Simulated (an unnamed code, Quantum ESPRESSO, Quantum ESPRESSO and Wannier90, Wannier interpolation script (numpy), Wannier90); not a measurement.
## Berry curvature and Hall response of CoO

How large a transverse current does the Berry curvature of CoO drive, and how does it follow the filling?

Method: PBE, plane waves, spinors with spin–orbit coupling; Wannier interpolation, in Quantum ESPRESSO and Wannier90.

Most raw output is cut from this account.

## 1. The structure

It takes space group Fm-3m (No. 225, cubic). The conventional cell has a = 4.263 Å, b = 4.263 Å, c = 4.263 Å, α = 90.00°, β = 90.00°, γ = 90.00°. Nearest to Co lie 6 O at 2.13 Å. Nearest to O lie 6 Co at 2.13 Å. Farther neighbours and most contacts between anions are not listed.

The cell is taken from the Crystallography Open Database. 

## 2. Self-consistent run

Without spin–orbit coupling the anomalous Hall conductivity of a collinear magnet vanishes, so the run uses two-component states. It also sets the energy scale for the windows of the Wannier step. With the coupling on, the direction of the moments lowers the symmetry and decides which components may be finite.

Starting order: parallel moments, majority spin along (0.00, 0.00, 1.00).

scf.in reads:

```
&control
  calculation = 'scf', prefix = 'w', outdir = './tmp', pseudo_dir = './pseudo'
/
&system
  ibrav = 0, nat = 2, ntyp = 2
  ecutwfc = 82
  occupations = 'smearing', smearing = 'fd', degauss = 0.003675
  nbnd = 31
  noncolin = .true., lspinorb = .true.
  starting_magnetization(1) = 0.265, angle1(1) = 0.0000, angle2(1) = 0.0000
/
&electrons
  conv_thr = 1e-09, mixing_beta = 0.4, mixing_mode = 'plain', electron_maxstep = 100
/
CELL_PARAMETERS angstrom
 0.00000000 2.13150000 2.13150000
 2.13150000 0.00000000 2.13150000
 2.13150000 2.13150000 0.00000000
ATOMIC_SPECIES
 Co 1.0 Co.upf
 O 1.0 O.upf
ATOMIC_POSITIONS crystal
 Co 0.00000000 0.00000000 0.00000000
 O 0.50000000 0.50000000 0.50000000
K_POINTS automatic
 8 8 8 0 0 0
```

Launch:

```bash
OMP_NUM_THREADS=1 mpirun -n 2 pw.x -nk 2 -in scf.in > scf.out
```

Wall time 60 s (2 MPI ranks of Arm Neoverse V2, shared host); 2 min of CPU time.

This step gave:

```yaml
fermi_energy: 14.14 eV
magnetization: 0, 0, 2.97 μB
absolute_magnetization: 2.99 μB
```

Spin moment in the sphere by atom:

| atom | x (μB) | y (μB) | z (μB) | size |
| --- | --- | --- | --- | --- |
| Co1 | 0.00 | 0.00 | 2.52 | 2.52 |
| O2 | 0.00 | 0.00 | 0.34 | 0.34 |

The run ends ferromagnetic, in the typed pattern.

## 3. States along a path

A path that lies mostly off the mesh serves as the test of the interpolation.

bands.in reads:

```
&control
  calculation = 'bands', prefix = 'w', outdir = './tmp', pseudo_dir = './pseudo', verbosity = 'low'
/
&system
  ibrav = 0, nat = 2, ntyp = 2
  ecutwfc = 82
  occupations = 'smearing', smearing = 'fd', degauss = 0.003675
  nbnd = 31
  noncolin = .true., lspinorb = .true.
  starting_magnetization(1) = 0.265, angle1(1) = 0.0000, angle2(1) = 0.0000
/
&electrons
  conv_thr = 1e-09, mixing_beta = 0.4, mixing_mode = 'plain', electron_maxstep = 100, diago_full_acc = .true.
/
CELL_PARAMETERS angstrom
 0.00000000 2.13150000 2.13150000
 2.13150000 0.00000000 2.13150000
 2.13150000 2.13150000 0.00000000
ATOMIC_SPECIES
 Co 1.0 Co.upf
 O 1.0 O.upf
ATOMIC_POSITIONS crystal
 Co 0.00000000 0.00000000 0.00000000
 O 0.50000000 0.50000000 0.50000000
K_POINTS crystal_b
6
 0.00000000 0.00000000 0.00000000 10
 0.50000000 0.00000000 0.50000000 10
 0.62500000 0.25000000 0.62500000 10
 0.37500000 0.37500000 0.75000000 10
 0.00000000 0.00000000 0.00000000 10
 0.50000000 0.50000000 0.50000000 10
```

Launch:

```bash
OMP_NUM_THREADS=1 mpirun -n 2 pw.x -nk 2 -in bands.in > bands.out
```

Wall time 25 s (2 MPI ranks); 50 s of CPU time.

## 4. States on the Wannier mesh

This interface needs every point of a uniform mesh, without symmetry, and many empty states for the outer window.

nscf.in reads:

```
&control
  calculation = 'nscf', prefix = 'w', outdir = './tmp', pseudo_dir = './pseudo', verbosity = 'low'
/
&system
  ibrav = 0, nat = 2, ntyp = 2
  ecutwfc = 82
  occupations = 'smearing', smearing = 'fd', degauss = 0.003675
  nbnd = 40
  noncolin = .true., lspinorb = .true.
  starting_magnetization(1) = 0.265, angle1(1) = 0.0000, angle2(1) = 0.0000
  nosym = .true., noinv = .true.
/
&electrons
  conv_thr = 1e-09, mixing_beta = 0.4, mixing_mode = 'plain', electron_maxstep = 100, diago_full_acc = .true.
/
CELL_PARAMETERS angstrom
 0.00000000 2.13150000 2.13150000
 2.13150000 0.00000000 2.13150000
 2.13150000 2.13150000 0.00000000
ATOMIC_SPECIES
 Co 1.0 Co.upf
 O 1.0 O.upf
ATOMIC_POSITIONS crystal
 Co 0.00000000 0.00000000 0.00000000
 O 0.50000000 0.50000000 0.50000000
K_POINTS crystal
216
 0.0000000000 0.0000000000 0.0000000000 0.00462963
 0.0000000000 0.0000000000 0.1666666667 0.00462963
 0.0000000000 0.0000000000 0.3333333333 0.00462963
 ... (the rest of the uniform mesh)
```

Launch:

```bash
OMP_NUM_THREADS=1 mpirun -n 2 pw.x -nk 2 -in nscf.in > nscf.out
```

Elapsed: 2.2 min, on 2 MPI ranks; 4.4 min of CPU time.

## 5. Overlaps, projections and spin matrices

Overlaps between neighbouring points give spreads and the position operator; the spin matrices serve the spin current.

pw2wan.in reads:

```
&inputpp
  outdir = './tmp', prefix = 'w', seedname = 'w'
  write_mmn = .true., write_amn = .true., write_spn = .true., spn_formatted = .true.
/
```

Launch:

```bash
OMP_NUM_THREADS=1 mpirun -n 2 pw2wannier90.x -in pw2wan.in > pw2wannier90.out
```

Wall time 45 s (2 MPI ranks); 90 s of CPU time.

## 6. Subspace and localisation

Wannier90 first disentangles the subspace, then fixes the gauge.

w.win reads:

```
num_wann = 20
num_bands = 32
exclude_bands = 1-8
dis_win_max = 35.36
dis_froz_max = 15.47
dis_num_iter = 200
dis_conv_tol = 1e-7
dis_mix_ratio = 0.8
num_iter = 200
conv_tol = 1e-6
conv_window = 4
num_print_cycles = 50
guiding_centres = true
spinors = true
spn_formatted = true
write_u_matrices = true
begin projections
f=0.000000,0.000000,0.000000:s;d
f=0.500000,0.500000,0.500000:s;p
end projections
begin unit_cell_cart
ang
 0.00000000 2.13150000 2.13150000
 2.13150000 0.00000000 2.13150000
 2.13150000 2.13150000 0.00000000
end unit_cell_cart
begin atoms_frac
Co 0.00000000 0.00000000 0.00000000
O 0.50000000 0.50000000 0.50000000
end atoms_frac
mp_grid = 6 6 6
begin kpoints
 0.0000000000 0.0000000000 0.0000000000
 0.0000000000 0.0000000000 0.1666666667
 0.0000000000 0.0000000000 0.3333333333
 ... (the rest of the uniform mesh)
end kpoints
```

Launch:

```bash
OMP_NUM_THREADS=1 mpirun -n 2 wannier90.x w > wannier90.out
```

This step gave:

```
gauge-invariant spread : 11.65 Å²
diagonal spread        : 2.00e-6 Å²
off-diagonal spread    : 1.978 Å²
total spread           : 13.63 Å²
```

## 7. Check of the interpolation

Before any sum the model is held against the path.

w.win reads:

```
(the same file with)
geninterp = true
```

Launch:

```bash
OMP_NUM_THREADS=1 postw90.x w > geninterp.out
```

Wannier model against the run's bands. Electronic bands along the path, in eV, zero at the Fermi level; # counts the bands kept:

| point | #10 | #11 | #12 | #13 | #14 | #15 | #16 | #17 |
| --- | --- | --- | --- | --- | --- | --- | --- | --- |
| Γ | -2.59 | -2.58 | -1.12 | -1.09 | -1.05 | 0.04 | 0.06 | 0.93 |
| halfway | -2.06 | -1.91 | -1.67 | -0.01 | 0.00 | 0.27 | 1.02 | 5.26 |
| X | -2.23 | -2.22 | -2.17 | 0.13 | 0.14 | 0.52 | 0.98 | 5.81 |
| halfway | -2.23 | -2.16 | -1.73 | 0.10 | 0.15 | 0.83 | 1.04 | 6.39 |
| U | -2.06 | -1.46 | -1.00 | -0.01 | 0.16 | 1.10 | 1.58 | 7.66 |
| halfway | -2.06 | -1.22 | -0.37 | -0.34 | 0.15 | 1.04 | 1.80 | 8.22 |
| K | -2.08 | -1.45 | -1.00 | -0.02 | 0.17 | 1.09 | 1.59 | 7.66 |
| halfway | -2.05 | -0.67 | -0.38 | -0.22 | -0.11 | 0.63 | 2.37 | 6.19 |
| Γ | -2.59 | -2.58 | -1.12 | -1.09 | -1.05 | 0.04 | 0.06 | 0.93 |
| halfway | -1.10 | -1.08 | -0.59 | -0.58 | -0.50 | 1.55 | 1.57 | 4.83 |
| L | -0.17 | -0.12 | -0.03 | -0.01 | 0.19 | 2.66 | 2.67 | 9.49 |

The same for DFT:

| point | #10 | #11 | #12 | #13 | #14 | #15 | #16 | #17 |
| --- | --- | --- | --- | --- | --- | --- | --- | --- |
| Γ | -2.59 | -2.58 | -1.12 | -1.09 | -1.05 | 0.04 | 0.06 | 0.93 |
| X | -2.23 | -2.22 | -2.17 | 0.13 | 0.14 | 0.52 | 0.98 | 5.81 |
| U | -2.06 | -1.46 | -1.00 | -0.01 | 0.16 | 1.11 | 1.57 | 7.36 |
| K | -2.08 | -1.45 | -1.01 | -0.02 | 0.17 | 1.10 | 1.58 | 7.36 |
| Γ | -2.59 | -2.58 | -1.12 | -1.09 | -1.05 | 0.04 | 0.06 | 0.93 |
| L | -0.17 | -0.12 | -0.03 | -0.01 | 0.19 | 2.66 | 2.67 | 5.00 |

This step gave:

* miss along the path near the Fermi energy, r.m.s.: 0.0075 eV
* miss along the path near the Fermi energy, largest: 0.0526 eV

## 8. Hall conductivity by postw90

postw90 sums the same curvature point by point at zero temperature, here on a coarse mesh as a check of size and sign.

w.win reads:

```
(the same file with)
berry = true
berry_task = ahc
berry_kmesh = 24 24 24
berry_curv_adpt_kmesh = 5
berry_curv_adpt_kmesh_thresh = 200
fermi_energy_min = 13.1377
fermi_energy_max = 15.1377
fermi_energy_step = 0.1
```

Launch:

```bash
OMP_NUM_THREADS=1 mpirun -n 2 postw90.x w > ahc.out
```

T = 0 K, mesh [24, 24, 24]; the frozen window ends at +1.3 eV, and values beyond are untested. Table of anomalous Hall conductivity, xy by shift of the Fermi energy, zero at the Fermi energy typed for the model:

| shift of the Fermi energy (eV) | anomalous Hall conductivity, xy (S/cm) |
| --- | --- |
| -1.000 | 98.8 |
| -0.900 | -60 |
| -0.800 | -80 |
| -0.700 | -19.8 |
| -0.600 | -127 |
| -0.500 | 66.4 |
| -0.400 | 106 |
| -0.300 | 88 |
| -0.200 | -354 |
| -0.100 | -308 |
| 0.000 | -1006 |
| 0.100 | -877 |
| 0.200 | 4.5 |
| 0.300 | 25.3 |
| 0.400 | 17.2 |
| 0.500 | 19.9 |
| 0.600 | 23 |
| 0.700 | 28.7 |
| 0.800 | 32.8 |
| 0.900 | 39.6 |
| 1.000 | 42.3 |

The scan is centred on the Fermi energy typed for the model. At zero temperature and on this coarse mesh it is a rough check: at zero shift it gives (0, 0, -1006) S/cm, and the dense sum at 200 K, made further on, gives (0, 0, -945).

## 9. Sums over the zone

Now the model is summed over the zone. Several meshes show the convergence; the finer ones use the symmetry of the state to skip equivalent points.

A script takes Wannier90's subspace and gauge as they are, with no iterations of its own, and reads the exact spin matrices. Pairs of states closer than 0.02 eV are damped in the spin and orbital sums (the key broadening serves the optics alone). Meshes are rounded to multiples of the Wannier mesh, and the results are averaged over the point group, which imposes its zeros and equalities. Vectors are given as (σ_yz, σ_zx, σ_xy). The axis is that of the majority spin, which the programs print as a positive magnetization (up less down electrons); the magnetic moment of electrons points against their spin, so papers that count along it give the other sign.

berry.in reads:

```
seed = w
model = wannier90
reduce_mesh = true
fermi_energy = 14.13773
temperature = 200
threads = 2
electrons = 15
moments = 0.000 -0.000 2.522  0.000 -0.000 0.342
meshes = 30 30 30  66 66 66  102 102 102
outer_window = -6.28 35.36
frozen_window = -6.28 15.47
broadening = 0.05
plane = -0.0 -0.5 -0.5  0 1 0  0 0 1
plane_points = 61
node_window = 0.2
node_mesh = 14
```

Launch:

```bash
python berry.py berry.in
```

Wall time 70 s (2 threads); peak memory 0.36 GiB; 2.2 min of CPU time.

The model follows the run's bands within 1.33 eV of the Fermi energy to 7.5 meV r.m.s. and 53 meV at worst, inside the 50 and 400 meV that were set as limits.

On the meshes from coarse to fine the Hall conductivity along the spin axis at 200 K reads -946, -947 and -945 S/cm. The last step changes it by under 1 %, so at the Fermi energy the sum has settled for this model.

On the meshes from coarse to fine the spin Hall component z:xy at 200 K reads -474, -474 and -474 (hbar/e) S/cm. The last step changes it by under 1 %, so at the Fermi energy the sum has settled for this model.

T = 200 K, mesh [102, 102, 102]; the frozen window ends at +1.3 eV, and values beyond are untested. The anomalous Hall conductivity, xy by shift of the Fermi energy, zero at the neutral filling:

| shift of the Fermi energy (eV) | anomalous Hall conductivity, xy (S/cm) |
| --- | --- |
| -1.50 | 1.8 |
| -1.40 | 17.6 |
| -1.35 | 10.9 |
| -1.25 | 3.3 |
| -1.20 | -7.8 |
| -1.10 | 18.9 |
| -1.00 | 69.4 |
| -0.95 | 57.9 |
| -0.85 | -11.4 |
| -0.75 | -51 |
| -0.70 | -63.1 |
| -0.60 | -45 |
| -0.55 | -23.4 |
| -0.45 | 38.9 |
| -0.35 | 160 |
| -0.30 | 175 |
| -0.20 | -75.7 |
| -0.10 | -395 |
| -0.05 | -610 |
| 0.00 | -946 |
| 0.05 | -957 |
| 0.10 | -798 |
| 0.20 | -53.4 |
| 0.30 | 20.5 |
| 0.35 | 24.6 |
| 0.45 | 34.8 |
| 0.55 | 36.1 |
| 0.60 | 40 |
| 0.70 | 45.7 |
| 0.75 | 49.7 |
| 0.85 | 57.5 |
| 0.95 | 71.9 |
| 1.00 | 95 |
| 1.10 | 130 |
| 1.20 | 60.4 |
| 1.25 | 42.7 |
| 1.35 | 34 |
| 1.40 | 25.7 |
| 1.50 | 8 |

T = 200 K, mesh [102, 102, 102]; the frozen window ends at +1.3 eV, and values beyond are untested. Anomalous Nernst conductivity, xy against shift of the Fermi energy, zero at the neutral filling:

| shift of the Fermi energy (eV) | anomalous Nernst conductivity, xy (A/(m K)) |
| --- | --- |
| -1.50 | -0.173 |
| -1.40 | -0.072 |
| -1.35 | -0.029 |
| -1.25 | 0.02 |
| -1.20 | -0.002 |
| -1.10 | -0.464 |
| -1.00 | 0.186 |
| -0.95 | 0.235 |
| -0.85 | 0.303 |
| -0.75 | 0.118 |
| -0.70 | 0.009 |
| -0.60 | -0.195 |
| -0.55 | -0.306 |
| -0.45 | -0.375 |
| -0.35 | -0.384 |
| -0.30 | 0.234 |
| -0.20 | 1.36 |
| -0.10 | 1.32 |
| -0.05 | 3.08 |
| 0.00 | 1.97 |
| 0.05 | -1.10 |
| 0.10 | -2.34 |
| 0.20 | -1.76 |
| 0.30 | -0.066 |
| 0.35 | -0.046 |
| 0.45 | -0.003 |
| 0.55 | -0.046 |
| 0.60 | 0.003 |
| 0.70 | -0.083 |
| 0.75 | -0.011 |
| 0.85 | -0.059 |
| 0.95 | -0.188 |
| 1.00 | -0.698 |
| 1.10 | 0.679 |
| 1.20 | 0.277 |
| 1.25 | -0.052 |
| 1.35 | -0.122 |
| 1.40 | 0.108 |
| 1.50 | -0.17 |

Bands and moments of 0 K. The anomalous Nernst conductivity, xy by T:

| T (K) | anomalous Nernst conductivity, xy (A/(m K)) |
| --- | --- |
| 50 | 0.764 |
| 100 | 1.34 |
| 150 | 1.72 |
| 200 | 1.97 |
| 300 | 2.17 |
| 400 | 2.10 |
| 500 | 1.9 |

T = 200 K, mesh [102, 102, 102]; the frozen window ends at +1.3 eV, and values beyond are untested. Spin Hall conductivity, z:xy against shift of the Fermi energy, zero at the neutral filling:

| shift of the Fermi energy (eV) | spin Hall conductivity, z:xy ((hbar/e) S/cm) |
| --- | --- |
| -1.50 | -31.8 |
| -1.35 | -32.1 |
| -1.20 | -24.1 |
| -1.05 | 27.4 |
| -0.95 | 32.6 |
| -0.80 | 7.3 |
| -0.65 | -8.5 |
| -0.50 | 9.9 |
| -0.35 | 61.2 |
| -0.20 | -6.1 |
| -0.05 | -313 |
| 0.00 | -474 |
| 0.05 | -481 |
| 0.20 | -33.8 |
| 0.35 | 4.5 |
| 0.50 | 8.6 |
| 0.65 | 12.2 |
| 0.80 | 18.1 |
| 0.95 | 23.1 |
| 1.05 | 38.7 |
| 1.20 | 12 |
| 1.35 | 0 |
| 1.50 | -6.4 |

Sign(Ω) log10(1 + |Ω|/Å²), Ω along z of the filled states over k along [0.0, 1.0, 0.0] and k along [0.0, 0.0, 1.0].

Values, 12 rows by 16 columns, each cell a mean:
```
 0.02  0.02  0.03  0.08  0.07  0.03 -0.02 -0.06 -0.09 -0.07 -0.03  0.00  0.02  0.02  0.02  0.02
 0.02  0.05  0.21  0.28  0.36  0.27 -0.04 -0.14 -0.13 -0.08 -0.05 -0.01  0.02  0.02  0.02  0.02
 0.04  0.22  0.32  0.63  1.02  0.26  0.00  0.00  0.00  0.00  0.01  0.01  0.02  0.02  0.02  0.02
 0.04  0.22  0.53  0.96  0.70  0.10  0.05  0.03  0.03  0.07  0.21  0.37  0.04 -0.04 -0.01 -0.01
-0.01  0.09  0.11  0.07  0.05  0.11  0.11  0.08  0.09  0.15  0.20  0.10  0.01 -0.03 -0.09 -0.03
-0.05 -0.14 -0.07  0.00  0.02  0.06  0.10  0.12  0.12  0.11  0.07  0.03  0.00 -0.01 -0.21 -0.07
-0.07 -0.21 -0.01  0.00  0.03  0.07  0.11  0.12  0.12  0.10  0.06  0.02  0.00 -0.07 -0.14 -0.05
-0.03 -0.09 -0.03  0.01  0.10  0.20  0.15  0.09  0.08  0.11  0.11  0.05  0.07  0.11  0.09 -0.01
-0.01 -0.01 -0.04  0.04  0.37  0.21  0.07  0.03  0.03  0.05  0.10  0.70  0.96  0.53  0.22  0.04
 0.02  0.02  0.02  0.02  0.01  0.01  0.00  0.00  0.00  0.00  0.26  1.02  0.63  0.32  0.22  0.04
 0.02  0.02  0.02  0.02 -0.01 -0.05 -0.08 -0.13 -0.14 -0.04  0.27  0.36  0.28  0.21  0.05  0.02
 0.02  0.02  0.02  0.02  0.00 -0.03 -0.07 -0.09 -0.06 -0.02  0.03  0.07  0.08  0.03  0.02  0.02
```
Columns: k along [0.0, 1.0, 0.0] from -0.5 to 0.5; rows upwards: k along [0.0, 0.0, 1.0] from -0.5 to 0.5.

Touching points found near the Fermi energy:

| k1 | k2 | k3 | lower band of the model | E - EF (eV) | Chern number (0: line or unresolved) |
| --- | --- | --- | --- | --- | --- |
| -0.0556 | 0.4444 | 0.5 | 15 | 0.126 | 0 |
| 0.4444 | -0.0556 | 0.5 | 15 | 0.126 | 0 |
| 0.0556 | -0.4444 | -0.5 | 15 | 0.126 | 0 |
| -0.4444 | 0.0556 | -0.5 | 15 | 0.126 | 0 |
| -0.0154 | -0.0154 | -0.0032 | 17 | 0.054 | 0 |
| 0.4215 | -0.1914 | -0.1937 | 14 | -0.2 | 0 |
| -0.1914 | 0.4215 | -0.1937 | 14 | -0.2 | 0 |
| 0.0139 | 0.0139 | 4.00e-4 | 17 | 0.054 | 0 |
| -0.3848 | 0.4215 | -0.387 | 14 | -0.2 | 0 |
| 0.4215 | -0.3848 | -0.387 | 14 | -0.2 | 0 |
| -0.3848 | 0.0023 | 0.1937 | 14 | -0.2 | 0 |
| 0.0023 | -0.3848 | 0.1937 | 14 | -0.2 | 0 |
| -0.0023 | 0.1914 | -0.387 | 14 | -0.2 | 0 |
| 0.1914 | -0.0023 | -0.387 | 14 | -0.2 | 0 |
| -0.119 | 0.2106 | 0.0916 | 15 | -0.177 | 0 |
| 0.2106 | -0.119 | 0.0916 | 15 | -0.177 | 0 |
| 0.0023 | -0.1914 | 0.387 | 14 | -0.2 | 0 |
| -0.1914 | 0.0023 | 0.387 | 14 | -0.2 | 0 |
| -0.0023 | 0.3848 | -0.1937 | 14 | -0.2 | 0 |
| 0.3848 | -0.0023 | -0.1937 | 14 | -0.2 | 0 |
| -0.2487 | 0.1458 | -0.1029 | 15 | -0.042 | 0 |
| 0.1458 | -0.2487 | -0.1029 | 15 | -0.042 | 0 |
| -0.214 | -0.1208 | -0.3347 | 15 | -0.164 | 0 |
| -0.1208 | -0.214 | -0.3347 | 15 | -0.164 | 0 |
| -0.1502 | -0.2523 | -0.4025 | 15 | -0.031 | 0 |
| -0.2523 | -0.1502 | -0.4025 | 15 | -0.031 | 0 |
| 0.2387 | 0.1365 | 0.3752 | 15 | -0.073 | 0 |
| 0.1365 | 0.2387 | 0.3752 | 15 | -0.073 | 0 |
| 0.1843 | 0.2632 | 0.4475 | 15 | -0.003 | 0 |
| 0.2632 | 0.1843 | 0.4475 | 15 | -0.003 | 0 |
| 0.2445 | -0.1415 | 0.103 | 15 | -0.054 | 0 |
| -0.1415 | 0.2445 | 0.103 | 15 | -0.054 | 0 |
| -0.4215 | 0.1914 | 0.1937 | 14 | -0.2 | 0 |
| 0.1914 | -0.4215 | 0.1937 | 14 | -0.2 | 0 |
| -0.2362 | -0.2432 | -0.4794 | 15 | -0.016 | 0 |
| -0.2432 | -0.2362 | -0.4794 | 15 | -0.016 | 0 |
| 0.1983 | 0.2618 | 0.4601 | 15 | -0.004 | 0 |
| 0.2125 | -0.2576 | -0.0451 | 15 | -0.009 | 0 |
| -0.2576 | 0.2125 | -0.0451 | 15 | -0.009 | 0 |
| -0.2238 | 0.2521 | 0.0283 | 15 | -0.013 | 0 |

## 10. Spin Hall conductivity by postw90

postw90 gives one component by its own formula, as a check of size and sign.

w.win reads:

```
(the same file with)
berry = true
berry_task = shc
shc_method = qiao
berry_kmesh = 24 24 24
shc_alpha = 1
shc_beta = 2
shc_gamma = 3
kubo_adpt_smr = false
kubo_smr_fixed_en_width = 0.02
fermi_energy_min = 13.1377
fermi_energy_max = 15.1377
fermi_energy_step = 0.1
```

Launch:

```bash
OMP_NUM_THREADS=1 mpirun -n 2 postw90.x w > shc.out
```

T = 0 K, mesh [24, 24, 24]; the frozen window ends at +1.3 eV, and values beyond are untested. Table of spin Hall conductivity, z:xy by shift of the Fermi energy, zero at the Fermi energy typed for the model:

| shift of the Fermi energy (eV) | spin Hall conductivity, z:xy ((hbar/e) S/cm) |
| --- | --- |
| -1.000 | 154 |
| -0.900 | -65 |
| -0.800 | 887 |
| -0.700 | 135 |
| -0.600 | 58.7 |
| -0.500 | -66.4 |
| -0.400 | 63.4 |
| -0.300 | -180 |
| -0.200 | 46.9 |
| -0.100 | -190 |
| 0.000 | -504 |
| 0.100 | -440 |
| 0.200 | -4.6 |
| 0.300 | 270 |
| 0.400 | 1.7 |
| 0.500 | 3.1 |
| 0.600 | 4.6 |
| 0.700 | 7.4 |
| 0.800 | 9.5 |
| 0.900 | 12.9 |
| 1.000 | 14.5 |

The scan is centred on the Fermi energy typed for the model. At zero temperature and on this coarse mesh it is a rough check: at zero shift it gives -504, and the dense sum at 200 K gave -474 for this component.

## 11. By hand

The volume an atom is 9.68 Å³, and its cube root, d = 2.13 Å, serves as a length scale. One conductance quantum over that length gives (e²/h)/d = 3.874×10⁻⁵ S / 2.13×10⁻⁸ cm = 1819 S/cm. The computed -945 S/cm is -0.52 of that. For a sample with a resistivity of 50 μΩ cm (σ = 2×10⁴ S/cm, a value assumed for the example) the Hall angle would be -945/20000 = -4.7 %.

## 12. Outcome

```yaml
state: ferromagnetic
anomalous_hall_conductivity_at_200_k_yz_zx_xy: 0, 0, -945 S/cm
anomalous_nernst_conductivity_at_200_k_yz_zx_xy: 0, 0, 1.97 A/(m K)
spin_hall_conductivity_z_xy_spin_current_field_at_200_k: -474 (hbar/e) S/cm
wannier_functions: 20, miss along the path 7.5 meV r.m.s. near the Fermi energy
```

**Reading.** At 200 K the intrinsic Hall conductivity along the spin axis is -945 S/cm. The spin Hall conductivity z:xy is -474 (hbar/e) S/cm, a sizeable value. Within ±1.0 eV this spin Hall component is largest in size, about -481, with the Fermi energy shifted by 0.05 eV, and it changes sign in that range; away from zero shift the mesh wasn't checked. A shift of the Fermi energy by ±0.1 eV moves the largest component between -957 and -395 S/cm, so doping, disorder or another functional can change it much. The Nernst value follows the slope of the Hall curve: the Mott formula on that slope gives 1.7 A/(m K) against 2.0 from the full integral. The curvature on the map reaches about 108 Å². In the results only the spin Hall component with the spin along the moments is given; where spin–orbit splittings are small, it also hangs on the damping of close pairs (0.02 eV here). Only the intrinsic part is computed; wherever there are carriers, scattering adds side-jump and skew parts of either sign. The typed magnetic state was kept; it was not shown to be the lowest, and a real sample may order otherwise. Without a Hubbard U, semilocal functionals describe the d shells of such compounds poorly.

[Logs and program files are shortened in this print: banners, set-up blocks, solver, clock and traceback lines can be left out without a mark of their own.]

[Logs are printed without paths, hosts, clocks, repeated set-up lines and the standing remarks that a program may print on its own settings, such as how far it seeks lower states.]

[Hosts, paths, dates, database ids (printed as entryN), source tags and the programs' standing remarks are cut or masked in the printed files.]

[Where a cell is said to come from a database of computed structures, the database is the Materials Project.]

[Lattice constants of own cells that a recipe calls measured were typed without a cited source.]

[This study's Quantum ESPRESSO runs used version 7.5.]
